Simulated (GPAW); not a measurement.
AlWO4 (Cmmm), Al K edge of atom 2, with 6 O at 1.89 Å (octahedral, site symmetry mmm). Method: GPAW, LDA, excited-electron core hole (neutral cell), 30-atom cell with 6.6 Å between holes, 5×5×5 k points, dipole transitions, Gaussian full width 0.9 eV up to 4 eV, rising linearly to 3.5 eV at 25 eV, without spin-orbit coupling.

```xyz
6
Lattice="3.1717 -3.3217 0.0000 3.1717 3.3217 0.0000 0.0000 0.0000 2.8222" Properties=species:S:1:pos:R:3 pbc="T T T"
W     0.0000    0.0000    1.4111
Al    3.1717    0.0000    0.0000
O     3.1717    1.8914    0.0000
O     3.1717   -1.8914    0.0000
O     4.4296    0.0000    1.4111
O     1.9138    0.0000    1.4111
```

Energy from the lowest empty level; a common scale on which the isotropic spectrum has a mean of 1 over the first 20 eV.

```csv
E (eV),curve 1,curve 2,curve 3
-2.0,0.00,0.00,0.00
-1.5,0.00,0.00,0.00
-1.0,0.00,0.00,0.00
-0.5,0.03,0.02,0.01
0.0,0.16,0.07,0.09
0.5,0.23,0.12,0.27
1.0,0.14,0.12,0.28
1.5,0.06,0.11,0.09
2.0,0.02,0.08,0.01
2.5,0.01,0.03,0.01
3.0,0.00,0.01,0.01
3.5,0.00,0.05,0.06
4.0,0.01,0.34,0.33
4.5,0.04,1.11,0.83
5.0,0.28,1.41,1.05
5.5,1.56,0.95,0.99
6.0,4.09,0.56,0.80
6.5,4.75,0.60,0.69
7.0,2.66,1.17,0.92
7.5,1.26,2.09,1.57
8.0,1.28,3.08,2.52
8.5,1.73,3.87,3.44
9.0,2.13,3.95,3.68
9.5,2.28,3.37,3.20
10.0,2.18,2.71,2.73
10.5,1.90,2.13,2.54
11.0,1.54,1.56,2.39
11.5,1.17,1.09,2.17
12.0,0.83,0.77,1.89
12.5,0.60,0.60,1.53
13.0,0.50,0.50,1.11
13.5,0.52,0.45,0.72
14.0,0.59,0.45,0.46
14.5,0.67,0.48,0.30
15.0,0.72,0.56,0.21
15.5,0.73,0.65,0.17
16.0,0.70,0.71,0.16
16.5,0.65,0.71,0.19
17.0,0.61,0.68,0.26
17.5,0.57,0.62,0.35
18.0,0.53,0.57,0.46
18.5,0.48,0.53,0.55
19.0,0.43,0.48,0.61
19.5,0.39,0.43,0.62
20.0,0.36,0.38,0.58
20.5,0.36,0.34,0.51
21.0,0.37,0.31,0.42
21.5,0.38,0.28,0.34
22.0,0.39,0.26,0.28
22.5,0.39,0.25,0.24
23.0,0.37,0.24,0.22
23.5,0.36,0.25,0.22
24.0,0.34,0.27,0.23
24.5,0.34,0.29,0.25
25.0,0.35,0.33,0.28
25.5,0.37,0.37,0.31
26.0,0.40,0.43,0.35
26.5,0.43,0.49,0.38
27.0,0.48,0.56,0.42
27.5,0.53,0.64,0.47
28.0,0.59,0.70,0.52
28.5,0.65,0.74,0.57
29.0,0.71,0.76,0.62
29.5,0.75,0.75,0.66
30.0,0.78,0.72,0.69
30.5,0.78,0.68,0.71
31.0,0.76,0.64,0.70
31.5,0.73,0.61,0.67
32.0,0.68,0.59,0.62
```

The curves are for the electric vector along different Cartesian axes of the cell as given, averaged over the symmetry-equivalent atoms. Which is which?

Curve 1: along x, main maxima 0.4 eV (0.23), 6.3 eV (4.92), 9.5 eV (2.28) and 15.3 eV (0.73). Curve 2: along y, main maxima 4.9 eV (1.43), 8.8 eV (4.02) and 16.3 eV (0.72). Curve 3: along z, main maxima 0.8 eV (0.32), 5.1 eV (1.05), 8.9 eV (3.71) and 19.4 eV (0.62). A K edge sees empty p states on the absorber. Each direction probes the empty orbitals that point along it. The primitive cell holds an odd number of electrons, so a spin-paired run has to come out metallic; that is right for a metal, but some such compounds are magnetic or distorted insulators. The structure is a computed Materials Project entry and may be a hypothetical form.

What the underlying runs cost (GPAW, LDA, AlWO4, cutoff 500 eV), all on 4 MPI ranks of Arm Neoverse V2, shared host:

| run | atoms | k-mesh | spectrum's k-mesh | empty bands | core hole | wall time |
| --- | --- | --- | --- | --- | --- | --- |
| SCF | 6 | 6×6×9 | – | – | – | 14 s |
| core-level spectrum | 30 | 4×4×4 | 5×5×5 | 204 | XCH | 21 min |

[Banner, clock and machine lines of the logs are left out without a mark of their own.]

[Logs are printed without paths, hosts, clocks, repeated set-up lines and the standing remarks that a program may print on its own settings, such as how far it seeks lower states.]

[Hosts, paths, dates, database ids (printed as entryN), source tags and the programs' standing remarks are cut or masked in the printed files.]

[Lists of maxima count a maximum above −3 eV only where it reaches 4 % of the highest in the window and stands out from its surroundings by 2 % of it (1.5 % where it reaches 55 %); shoulders and weaker maxima are passed over, and of the rest the first, up to two pre-edge ones and the few strongest are named.]
